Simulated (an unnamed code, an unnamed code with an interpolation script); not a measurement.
Rows from a G0W0 calculation on K2OsO2Cl4 (I4/mmm) (unnamed code; G0W0 on LDA, plane waves, PAW; PAW set soft_1; 4×4×4 mesh, 719 empty bands, screening to 130 eV, PAW set soft_1 files), in eV. Spin-orbit coupling is left out.

```csv
row,Σx,Σc,Vxc,Z
A,-15.95,-3.54,-20.78,0.79
B,-18.28,-3.42,-23.39,0.74
C,-17.75,-3.20,-22.64,0.75
D,-24.59,3.90,-19.63,0.74
E,-25.57,3.01,-21.54,0.77
F,-21.51,3.04,-17.18,0.75
```

Q: Which rows are filled states and which are empty ones, and how can one tell?

Filled: D, E and F. Empty: A, B and C. The sign of Σc tells: for a filled state bare exchange, which holds its interaction with itself, lies below Vxc (Σx − Vxc is -4.0 eV or lower here) and screening gives part back as a positive Σc. For an empty state Σx lies above Vxc (+4.8 eV or more) and the Coulomb hole leaves Σc negative.

Cost of the run (unnamed code, G0W0, LDA, K2OsCl4O2, 9 atoms, k-mesh 4×4×4, cutoff 420 eV, 719 empty bands, screening cutoff 130 eV, contour deformation): 22 min of wall time on 8 threads of AMD EPYC 9B14 (Zen 4), shared host.

[Paths, hosts, dates, memory and timing lines, banners, echoed tables and standing remarks are left out of the program output.]

[Logs are printed without paths, hosts, clocks, repeated set-up lines and the standing remarks that a program may print on its own settings, such as how far it seeks lower states.]

[Runs of the session that timed out or met a known fault of the program may be left out.]

[Hosts, paths, dates, database ids (printed as entryN), source tags and the programs' standing remarks are cut or masked in the printed files.]
